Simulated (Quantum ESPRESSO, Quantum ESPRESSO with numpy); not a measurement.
**Carriers in MgO**

How do electrons and holes move in MgO? Find the band edges, their curvature and the transport coefficients against doping.

Main program and level: Quantum ESPRESSO 7.5; DFT PBEsol, scalar-relativistic, plane waves, PseudoDojo norm-conserving pseudopotentials.

Most raw output is cut from this account.

### 1. The starting structure

It takes space group P6_3/mmc (No. 194, hexagonal). Conventional cell: a = 3.486 Å, b = 3.486 Å, c = 4.178 Å, α = 90.00°, β = 90.00°, γ = 120.00°. Nearest to Mg lie 5 O at 2.01 to 2.09 Å. Nearest to O lie 5 Mg at 2.01 to 2.09 Å. Farther neighbours and most contacts between anions are not listed.

Coordinates:

```cif
data_structure
_symmetry_space_group_name_H-M 'P6_3/mmc'
_symmetry_Int_Tables_number 194
_cell_length_a 3.4864
_cell_length_b 3.4864
_cell_length_c 4.1780
_cell_angle_alpha 90.000
_cell_angle_beta 90.000
_cell_angle_gamma 120.000
_cell_volume 43.98
loop_
_atom_site_label
_atom_site_type_symbol
_atom_site_symmetry_multiplicity
_atom_site_Wyckoff_symbol
_atom_site_fract_x
_atom_site_fract_y
_atom_site_fract_z
_atom_site_occupancy
Mg1 Mg 2 c 0.66667 0.33333 0.75000 1
O1 O 2 d 0.66667 0.33333 0.25000 1
```

### 2. A first look on a coarse mesh

A coarse mesh with broad smearing shows cheaply whether there is a gap and how far the cell is from rest. The later settings follow from it.

probe.in

```
&CONTROL
  calculation = 'scf'
  prefix      = 'x'
  outdir      = './tmp'
  pseudo_dir  = './pseudo'
  tprnfor     = .true.
  tstress     = .true.
  verbosity   = 'high'
/
&SYSTEM
  ibrav       = 0
  nat         = 4
  ntyp        = 2
  ecutwfc     = 84.0
  occupations = 'smearing'
  smearing    = 'gaussian'
  degauss     = 0.01
/
&ELECTRONS
  conv_thr         = 1.0d-07
  mixing_beta      = 0.7
  electron_maxstep = 100
/
ATOMIC_SPECIES
 Mg     24.3050  Mg.upf
 O      15.9990  O.upf
CELL_PARAMETERS angstrom
     3.486378037    0.000000000    0.000000000
    -1.743189018    3.019291947    0.000000000
     0.000000000    0.000000000    4.178041000
ATOMIC_POSITIONS crystal
 Mg     0.666666667   0.333333333   0.750000000
 Mg     0.333333333   0.666666667   0.250000000
 O      0.666666667   0.333333333   0.250000000
 O      0.333333333   0.666666667   0.750000000
K_POINTS automatic
 6 6 4 0 0 0
```

On the command line:

```sh
$ OMP_NUM_THREADS=1 mpirun -n 4 pw.x -nk 4 -in probe.in > probe.out
```

Run time: 6.4 s. Hardware: 4 MPI ranks of Arm Neoverse V1, shared host; peak memory 0.08 GiB; 25 s of CPU time.

A gap read on the k-mesh alone can miss the band edges.

Numbers from this step:

- free energy: -4131.0861 eV
- energy per atom: -1032.7715 eV
- volume per atom: 10.99 Å³
- pressure: 1.012 GPa
- gap on the ground-state mesh: 3.345 eV

The cell starts compressed (1.0 GPa), and the mesh shows a gap of 3.35 eV.

### 3. Relaxation

Gaps and masses hang on the geometry, which is therefore relaxed at this level first.

relax.in

```
&CONTROL
  calculation   = 'vc-relax'
  prefix        = 'x'
  outdir        = './tmp'
  pseudo_dir    = './pseudo'
  tprnfor       = .true.
  tstress       = .true.
  forc_conv_thr = 2.0d-05
  etot_conv_thr = 1.0d-07
  nstep         = 40
/
&SYSTEM
  ibrav       = 0
  nat         = 4
  ntyp        = 2
  ecutwfc     = 84.0
  occupations = 'fixed'
  nbnd        = 18
/
&ELECTRONS
  conv_thr         = 1.0d-11
  mixing_beta      = 0.7
  electron_maxstep = 100
/
&IONS
/
&CELL
  press_conv_thr = 0.1
/
ATOMIC_SPECIES
 Mg     24.3050  Mg.upf
 O      15.9990  O.upf
CELL_PARAMETERS angstrom
     3.486378037    0.000000000    0.000000000
    -1.743189018    3.019291947    0.000000000
     0.000000000    0.000000000    4.178041000
ATOMIC_POSITIONS crystal
 Mg     0.666666667   0.333333333   0.750000000
 Mg     0.333333333   0.666666667   0.250000000
 O      0.666666667   0.333333333   0.250000000
 O      0.333333333   0.666666667   0.750000000
K_POINTS automatic
 9 9 6 0 0 0
```

On the command line:

```sh
$ OMP_NUM_THREADS=1 mpirun -n 4 pw.x -nk 4 -in relax.in > relax.out
```

Elapsed: 71 s, on 4 MPI ranks; peak memory 0.08 GiB; 4.7 min of CPU time.

Relaxation path:

```tsv
step	energy less that of the first step (eV)	largest force (eV/Å)	volume (Å³)
1	0.0000	0.0000	43.98
2	-0.0010	0.0000	44.20
3	-0.0011	0.0000	44.31
4	-0.0011	0.0000	44.31
5	-0.0011	0.0000	44.30
6	-0.0011	0.0000	44.30
7	-0.0012	0.0000	44.30
```

```tsv
conventional cell, symmetrised	before	after	change
a (Å)	3.486	3.492	+0.2 %
b (Å)	3.486	3.492	+0.2 %
c (Å)	4.178	4.194	+0.4 %
volume (Å³/atom)	10.99	11.08	+0.7 %
```

The relaxed structure:

```xyz
4
Lattice="3.4924 0.0000 0.0000 -1.7462 3.0245 0.0000 0.0000 0.0000 4.1942" Properties=species:S:1:pos:R:3 pbc="T T T"
Mg    1.7462    1.0082    3.1456
Mg    0.0000    2.0164    1.0485
O     1.7462    1.0082    1.0485
O     0.0000    2.0164    3.1456
```

Numbers from this step:

```yaml
free_energy: -4131.0874 eV
energy_per_atom: -1032.7719 eV
volume_per_atom: 11.08 Å³
pressure: 0.01067 GPa
gap_on_the_ground_state_mesh: 3.305 eV
```

The cell grew by 0.7 % in volume.

### 4. Ground state

The self-consistent density of the unstrained cell, on which its band runs build.

scf.in

```
&CONTROL
  calculation = 'scf'
  prefix      = 'x'
  outdir      = './tmp'
  pseudo_dir  = './pseudo'
  tprnfor     = .true.
  tstress     = .true.
/
&SYSTEM
  ibrav       = 0
  nat         = 4
  ntyp        = 2
  ecutwfc     = 84.0
  occupations = 'fixed'
  nbnd        = 18
/
&ELECTRONS
  conv_thr         = 1.0d-12
  mixing_beta      = 0.7
  electron_maxstep = 100
/
ATOMIC_SPECIES
 Mg     24.3050  Mg.upf
 O      15.9990  O.upf
CELL_PARAMETERS angstrom
     3.492436128    0.000000000    0.000000000
    -1.746218064    3.024538408    0.000000000
     0.000000000    0.000000000    4.194192828
ATOMIC_POSITIONS crystal
 Mg     0.666666667   0.333333333   0.750000000
 Mg     0.333333333   0.666666667   0.250000000
 O      0.666666667   0.333333333   0.250000000
 O      0.333333333   0.666666667   0.750000000
K_POINTS automatic
 9 9 6 0 0 0
```

On the command line:

```sh
$ OMP_NUM_THREADS=1 mpirun -n 4 pw.x -nk 4 -in scf.in > scf.out
```

Wall time 14 s (4 MPI ranks); peak memory 0.08 GiB.

At this level the gap is 3.31 eV on the k-mesh of the self-consistent run, which can miss the band edges.

### 5. Band mesh and path

A mesh of 18×18×14 points at fixed density shows where the extrema lie and feeds the interpolation.

nscf.in, as its differences from scf.in of step 4:

```diff
@@ -1,3 +1,4 @@
 &CONTROL
-  calculation = 'scf'
+  verbosity = 'high'
+  calculation = 'nscf'
   prefix      = 'x'
@@ -5,6 +6,5 @@
   pseudo_dir  = './pseudo'
-  tprnfor     = .true.
-  tstress     = .true.
 /
 &SYSTEM
+  nbnd = 26
   ibrav       = 0
@@ -14,5 +14,6 @@
   occupations = 'fixed'
-  nbnd        = 18
 /
 &ELECTRONS
+  diago_full_acc = .true.
+  diago_thr_init = 1.0d-9
   conv_thr         = 1.0d-12
@@ -34,2 +35,2 @@
 K_POINTS automatic
- 9 9 6 0 0 0
+ 18 18 14 0 0 0
```

On the command line:

```sh
$ OMP_NUM_THREADS=1 mpirun -n 4 pw.x -nk 4 -in nscf.in > nscf.out
```

Elapsed: 49 s, on 4 MPI ranks; peak memory 0.08 GiB.

This step gave:

- gap on the band mesh: 3.305 eV

### 6. Bands along a path

The levels are followed along a path through the zone.

A path through the symmetry points, for the eye.

bands.in, as its differences from nscf.in of step 5:

```diff
@@ -2,3 +2,3 @@
   verbosity = 'high'
-  calculation = 'nscf'
+  calculation = 'bands'
   prefix      = 'x'
@@ -34,3 +34,12 @@
  O      0.333333333   0.666666667   0.750000000
-K_POINTS automatic
- 18 18 14 0 0 0
+K_POINTS crystal
+ 75
+   0.000000000  0.000000000  0.000000000 1
+   0.062500000  0.000000000  0.000000000 1
+   0.125000000  0.000000000  0.000000000 1
+   0.187500000  0.000000000  0.000000000 1
+   0.250000000  0.000000000  0.000000000 1
+   0.312500000  0.000000000  0.000000000 1
+   0.375000000  0.000000000  0.000000000 1
+   0.437500000  0.000000000  0.000000000 1
+      [... 67 more points cut here ...]
```

On the command line:

```sh
$ OMP_NUM_THREADS=1 mpirun -n 4 pw.x -nk 4 -in bands.in > bands.out
```

Elapsed: 13 s, on 4 MPI ranks; peak memory 0.09 GiB; 53 s of CPU time.

The electronic bands at the labelled points (eV, zero at the Fermi or highest occupied level of the dense run; v1 is the highest filled band, c1 the lowest empty one):

```tsv
point	v4	v3	v2	v1	c1	c2
Γ	-1.72	-0.80	-0.80	0.00	3.31	9.34
halfway	-2.07	-1.62	-0.61	-0.48	5.27	10.01
M	-2.33	-1.97	-1.29	-0.52	6.85	8.95
halfway	-2.22	-1.99	-1.42	-0.72	7.01	9.25
K	-2.19	-1.81	-1.81	-0.89	7.15	8.88
halfway	-2.35	-1.53	-0.70	-0.62	5.70	10.00
Γ	-1.72	-0.80	-0.80	0.00	3.31	9.34
halfway	-1.59	-0.99	-0.94	-0.94	4.39	8.30
A	-1.27	-1.27	-1.27	-1.27	6.33	6.33
halfway	-1.41	-1.41	-0.92	-0.92	6.81	6.81
L	-1.53	-1.53	-0.81	-0.81	7.17	7.17
halfway	-2.06	-2.06	-0.52	-0.52	7.55	7.55
H	-2.48	-2.48	-0.37	-0.37	8.00	8.00
halfway	-1.63	-1.63	-0.76	-0.76	6.99	6.99
A	-1.27	-1.27	-1.27	-1.27	6.33	6.33
jump to L	-1.53	-1.53	-0.81	-0.81	7.17	7.17
halfway	-2.11	-1.72	-0.85	-0.62	6.96	7.78
M	-2.33	-1.97	-1.29	-0.52	6.85	8.95
jump to H	-2.48	-2.48	-0.37	-0.37	8.00	8.00
halfway	-3.14	-1.43	-0.85	-0.85	7.39	8.64
K	-2.19	-1.81	-1.81	-0.89	7.15	8.88
```

The path shows a direct gap of 3.31 eV (valence top at Γ, conduction bottom at Γ).

### 7. Curvature at the band edges

Central differences along 13 directions give the curvature at each extremum. Two step lengths are used, which the caption names.

Edit bands.in of step 6 so:

```diff
@@ -35,11 +35,11 @@
 K_POINTS crystal
- 75
+ 159
    0.000000000  0.000000000  0.000000000 1
-   0.062500000  0.000000000  0.000000000 1
-   0.125000000  0.000000000  0.000000000 1
-   0.187500000  0.000000000  0.000000000 1
-   0.250000000  0.000000000  0.000000000 1
-   0.312500000  0.000000000  0.000000000 1
-   0.375000000  0.000000000  0.000000000 1
-   0.437500000  0.000000000  0.000000000 1
-      [... 67 more points cut here ...]
+   0.004446708 -0.002223354  0.000000000 1
+   0.000000000  0.003850962  0.000000000 1
+   0.000000000  0.000000000  0.005340212 1
+   0.003144297  0.001150893  0.000000000 1
+   0.003144297 -0.004295190  0.000000000 1
+   0.003144297 -0.001572149  0.003776100 1
+   0.003144297 -0.001572149 -0.003776100 1
+      [... 151 more points cut here ...]
```

The job ended after 23 s (4 MPI ranks; peak memory 0.09 GiB).

This step gave:

```yaml
gap: 3.305 eV
least_direct_gap_at_the_extrema: 3.305 eV
```

Principal masses from central differences at 0.008 and 0.03 1/Å; none where several bands meet, where no mass tensor could be fitted or where the gap at the point is too small for a parabola; 0.04 and 0.08 1/Å away from Γ, extrapolated to zero step, since the plane-wave count jumps with k. Band extrema:

```tsv
band	point	k1	k2	k3	valleys in the zone	degeneracy	E - E_VBM (eV)	direct gap there (eV)	m1 (m_e)	m2 (m_e)	m3 (m_e)	DOS mass of one valley (m_e)	conductivity mass (m_e)	non-parabolicity (1/eV)
conduction	Γ	0	0	0	1	1	3.305	3.305	0.337	0.337	0.371	0.348	0.348	-
valence	Γ	0	0	0	1	1	0	3.305	0.393	2.03	2.04	1.18	0.85	-
valence	H	0.3333	0.3333	-0.5	2	2	-0.3733	8.373	-	-	-	-	-	-
```

Cartesian directions of the cell. Directional masses, by row:

```tsv
band	point	branch from the edge	offset from the edge (eV)	m along 100 (m_e)	m along 010 (m_e)	m along 001 (m_e)	m along 110 (m_e)	m along 101 (m_e)	m along 011 (m_e)	m along 111 (m_e)
conduction	Γ	1	0	0.337	0.337	0.371	0.337	0.353	0.353	0.348
valence	Γ	1	0	2.02	2.02	0.391	2.02	0.66	0.66	0.852
valence	H	1	0	2.54	2.54	1.06	2.54	5.78	5.78	9.12
valence	H	2	0	2.54	2.54	1.06	2.54	0.858	0.858	0.956
```

Band alignment, in eV, zero at the valence-band maximum:

```tsv
	energy (eV)
conduction Γ	3.31
valence Γ	0.00
valence H	-0.37
valence H	-0.37
```

The refined gap is 3.305 eV, within a few meV of the value on the ground-state mesh.

### 8. Boltzmann transport at constant relaxation time

Boltzmann transport with one relaxation time: doping only moves the chemical potential, and τ drops out of the Seebeck and Hall coefficients.

This step: DFT PBEsol, scalar-relativistic, plane waves, PseudoDojo norm-conserving pseudopotentials (Quantum ESPRESSO with numpy post-processing).

Numbers from this step:

| Quantity | Value |
| --- | --- |
| hole density-of-states mass at 300 K | 1.26 m_e, all valleys |
| electron density-of-states mass at 300 K | 0.353 m_e, all valleys; rough where light |
| gap used | 3.305 eV |

Rigid bands, constant relaxation time; rows that the mesh does not resolve are left out; y agrees with x. Transport, by row, the first 40 of 47 rows:

```tsv
T (K)	doping (cm^-3, + holes)	mu - E_VBM (eV)	S x (uV/K)	S z (uV/K)	sigma/tau x (1/(Ω m s))	sigma/tau z (1/(Ω m s))	kappa_e/tau x (W/(m K s))	kappa_e/tau z (W/(m K s))	S² sigma/tau x (W/(m K² s))	S² sigma/tau z (W/(m K² s))	R_H, B along z (cm³/C)	Lorenz number (1e-8 V²/K²)	conductivity mass (m_e)	minority/majority carriers	mean S with tau ~ 1/DOS (uV/K)
300	-1.00e21	4.147	-13.2	-11.6	5.67e19	4.82e19	4.14e14	3.53e14	9.90e9	6.46e9	-0.00625	2.44	0.523	7.70e-72	-3.7
300	-3.00e20	3.723	-25.8	-25.6	2.05e19	1.79e19	1.48e14	1.29e14	1.37e10	1.18e10	-0.0208	2.41	0.431	3.40e-64	-12.7
300	-1.00e20	3.515	-50.4	-50	7.49e18	6.61e18	5.22e13	4.61e13	1.90e10	1.65e10	-0.0624	2.32	0.392	3.20e-60	-30.9
300	-3.00e19	3.397	-102.6	-101.3	2.36e18	2.11e18	1.51e13	1.35e13	2.48e10	2.17e10	-0.208	2.14	0.371	1.00e-57	-70
300	-1.00e19	3.339	-174.4	-173.1	7.99e17	7.22e17	4.76e12	4.27e12	2.43e10	2.16e10	-0.625	1.98	0.364	2.90e-56	-129.4
300	-3.00e18	3.296	-268.3	-266.9	2.41e17	2.18e17	1.38e12	1.24e12	1.73e10	1.56e10	-2.09	1.9	0.362	5.10e-55	-218.6
300	-1.00e18	3.264	-360	-358.4	8.04e16	7.30e16	4.53e11	4.08e11	1.04e10	9.38e9	-6.28	1.88	0.362	5.20e-54	-308.8
300	-1.00e17	3.203	-557	-555.4	8.04e15	7.31e15	4.51e10	4.06e10	2.49e9	2.25e9	-62.8	1.86	0.361	5.50e-52	-505.1
300	1.00e17	0.1518	727.3	711.2	1.27e15	5.64e15	7.54e9	2.87e10	6.70e8	2.85e9	63.1	1.78	1.03	5.60e-52	658.2
300	1.00e18	0.092	529.1	513	1.27e16	5.64e16	7.54e10	2.87e11	3.55e9	1.48e10	6.31	1.79	1.03	5.50e-54	460.1
300	3.00e18	0.0632	435	418.8	3.80e16	1.69e17	2.27e11	8.61e11	7.19e9	2.96e10	2.1	1.79	1.04	6.00e-55	366.2
300	1.00e19	0.0304	333.2	317	1.26e17	5.57e17	7.60e11	2.87e12	1.40e10	5.59e10	0.632	1.81	1.04	5.10e-56	265.1
300	3.00e19	-0.0026	244	227.4	3.75e17	1.63e18	2.31e12	8.61e12	2.24e10	8.41e10	0.211	1.86	1.07	4.70e-57	177.4
300	1.00e20	-0.0485	157.3	139.1	1.22e18	5.01e18	7.93e12	2.84e13	3.02e10	9.69e10	0.0636	1.98	1.13	2.40e-58	94
300	3.00e20	-0.1117	97.5	76.8	3.53e18	1.26e19	2.45e13	7.90e13	3.36e10	7.44e10	0.0214	2.17	1.29	6.90e-60	38.4
300	1.00e21	-0.2228	61.7	38.3	1.09e19	2.81e19	8.35e13	2.09e14	4.14e10	4.13e10	0.00623	2.51	1.69	2.80e-62	3.1
600	-1.00e21	4.143	-25.3	-23.9	5.65e19	4.80e19	8.18e14	6.95e14	3.63e10	2.76e10	-0.00626	2.41	0.525	1.90e-36	-7.8
600	-3.00e20	3.717	-50.8	-50.4	2.03e19	1.77e19	2.83e14	2.47e14	5.25e10	4.50e10	-0.0208	2.32	0.435	2.40e-32	-26.2
600	-1.00e20	3.504	-96.1	-95.2	7.37e18	6.50e18	9.53e13	8.40e13	6.80e10	5.88e10	-0.0625	2.16	0.398	4.40e-30	-62.4
600	-3.00e19	3.373	-172.2	-170.8	2.30e18	2.05e18	2.73e13	2.42e13	6.83e10	5.98e10	-0.208	1.98	0.381	1.80e-28	-128.7
600	-1.00e19	3.295	-257.1	-255.5	7.77e17	6.95e17	8.84e12	7.85e12	5.14e10	4.54e10	-0.625	1.89	0.376	2.50e-27	-208.1
600	-3.00e18	3.224	-357.2	-355.5	2.34e17	2.10e17	2.62e12	2.33e12	2.99e10	2.65e10	-2.09	1.86	0.374	3.30e-26	-305.7
600	-1.00e18	3.165	-450.8	-449.1	7.82e16	7.01e16	8.68e11	7.72e11	1.59e10	1.41e10	-6.26	1.85	0.373	3.10e-25	-398.6
600	-1.00e17	3.045	-648.7	-647	7.82e15	7.02e15	8.67e10	7.71e10	3.29e9	2.94e9	-62.6	1.84	0.373	3.10e-23	-596.2
600	1.00e17	0.3664	848.5	815.7	1.17e15	4.28e15	1.75e10	5.30e10	8.41e8	2.85e9	63.6	2.22	1.28	3.20e-23	750.7
600	1.00e18	0.2472	650.2	617.4	1.17e16	4.28e16	1.75e11	5.30e11	4.94e9	1.63e10	6.36	2.22	1.28	3.10e-25	552.4
600	3.00e18	0.1902	555.8	523	3.50e16	1.28e17	5.26e11	1.59e12	1.08e10	3.51e10	2.12	2.22	1.28	3.50e-26	457.9
600	1.00e19	0.127	452.9	420.1	1.16e17	4.25e17	1.76e12	5.31e12	2.39e10	7.50e10	0.636	2.23	1.28	3.10e-27	355
600	3.00e19	0.0677	360.8	327.8	3.48e17	1.26e18	5.29e12	1.60e13	4.53e10	1.35e11	0.212	2.27	1.3	3.30e-28	262.5
600	1.00e20	-0.0028	265.4	232.1	1.14e18	3.98e18	1.78e13	5.38e13	8.07e10	2.14e11	0.0636	2.38	1.35	2.50e-29	165.9
600	3.00e20	-0.0802	191.6	159	3.33e18	1.06e19	5.47e13	1.65e14	1.22e11	2.67e11	0.0211	2.65	1.47	1.90e-30	88
600	1.00e21	-0.1904	141.4	121.8	1.02e19	2.64e19	1.80e14	5.58e14	2.04e11	3.92e11	0.00614	3.27	1.81	6.60e-32	22.7
900	-3.00e20	3.707	-74.9	-74.1	2.00e19	1.75e19	4.02e14	3.49e14	1.13e11	9.60e10	-0.0209	2.22	0.44	1.80e-21	-40.9
900	-1.00e20	3.485	-133.7	-132.6	7.22e18	6.35e18	1.33e14	1.16e14	1.29e11	1.12e11	-0.0626	2.04	0.407	9.20e-20	-91.7
900	-3.00e19	3.335	-220.1	-218.6	2.24e18	1.98e18	3.86e13	3.40e13	1.09e11	9.49e10	-0.209	1.91	0.392	2.10e-18	-171.7
900	-1.00e19	3.232	-309.1	-307.5	7.55e17	6.70e17	1.27e13	1.12e13	7.21e10	6.34e10	-0.626	1.86	0.388	2.40e-17	-257.8
900	-3.00e18	3.132	-410.8	-409.2	2.27e17	2.02e17	3.78e12	3.33e12	3.84e10	3.38e10	-2.09	1.84	0.386	2.90e-16	-358.2
900	-1.00e18	3.045	-504.9	-503.2	7.58e16	6.75e16	1.26e12	1.11e12	1.93e10	1.71e10	-6.26	1.84	0.386	2.70e-15	-451.9
900	-1.00e17	2.866	-703	-701.4	7.59e15	6.75e15	1.25e11	1.11e11	3.75e9	3.32e9	-62.6	1.83	0.386	2.70e-13	-649.9
900	1.00e17	0.6212	955	930.8	1.01e15	3.18e15	2.57e10	9.25e10	9.19e8	2.76e9	64.2	3.08	1.63	2.70e-13	818.9
```

Mean of the diagonal. Seebeck coefficient against p-type doping:

```tsv
p-type doping (cm^-3)	300 K (μV/K)	600 K (μV/K)	900 K (μV/K)
1.0e17	722	838	947
1.0e18	524	639	749
3.0e18	430	545	654
1.0e19	328	442	551
3.0e19	238	350	458
1.0e20	151	254	360
3.0e20	90.6	181	280
1.0e21	53.9	135	214
```

The density of states has structure finer than the step of the table below, so its rows give means over 0.2 eV, whole bins alone (the curve runs from -1.5 to 4.78 eV). Peaks (eV: height): -1.30: 4.33, -1.14: 4.70, -0.54: 5.64.

The density of states by energy, zero at the valence-band maximum; means over each step:

energy (eV), density of states (states/eV/cell) and a bar:
```
     -1.4       3.32 ###################
     -1.2       3.38 ###################
     -1.0       3.74 #####################
     -0.8       5.01 #############################
     -0.6       5.25 ##############################
     -0.4       3.22 ##################
     -0.2       0.35 ##
      0.0       0.05 
      0.2       0.00 
      0.4       0.00 
      0.6       0.00 
      0.8       0.00 
      1.0       0.00 
      1.2       0.00 
      1.4       0.00 
      1.6       0.00 
      1.8       0.00 
      2.0       0.00 
      2.2       0.00 
      2.4       0.00 
      2.6       0.00 
      2.8       0.00 
      3.0       0.00 
      3.2       0.00 
      3.4       0.02 
      3.6       0.04 
      3.8       0.06 
      4.0       0.08 
      4.2       0.10 #
      4.4       0.13 #
      4.6       0.15 #
```

Settings: bands on 18×18×14 points, 1883 star functions (5 a point), sums on 108×108×77; no shift of the gap.

The thermal density-of-states mass of electrons, 0.35 mₑ, agrees with 0.35 mₑ from the curvature and the valley count.

### 9. Results

```yaml
gap: 3.305 eV, direct
valence_band_maximum: Γ
conduction_band_minimum: Γ
electron_masses_m: 0.337, 0.337, 0.371
hole_masses_m: 0.393, 2.03, 2.04
seebeck_coefficient_at_300_k_n_type_1e19_cm_minus3_x_y_z: -174, -174, -173 µV/K
seebeck_coefficient_at_300_k_p_type_1e19_cm_minus3_x_y_z: 333, 333, 317 µV/K
```

In words: MgO has a direct gap of 3.31 eV at this level, from Γ to Γ, with conductivity masses of 0.35 mₑ (from the curvature) for electrons and 0.85 mₑ for holes. The conduction valley is nearly isotropic. At 1e20 cm⁻³ and 300 K the power factor over τ is larger for holes, by a factor of 2.9; equal relaxation times are assumed, which favours heavy bands. Between 1e17 and 1e18 cm⁻³ the Seebeck coefficient of holes falls by 198 µV/K, the (k/e) ln 10 = 198 µV/K a decade of a non-degenerate gas. The Lorenz number goes from 1.78 there (1.86 for one parabolic band at constant τ) to 2.51 at 1e21 cm⁻³, near the degenerate limit of 2.44, in 1e-8 V²/K². Semilocal functionals usually give gaps that are too small, and light masses that are too light along with them.

[Launcher and loader lines and one remark on files are left out of these logs.]

[Logs are printed without paths, hosts, clocks, repeated set-up lines and the standing remarks that a program may print on its own settings, such as how far it seeks lower states.]

[Hosts, paths, dates, database ids (printed as entryN), source tags and the programs' standing remarks are cut or masked in the printed files.]
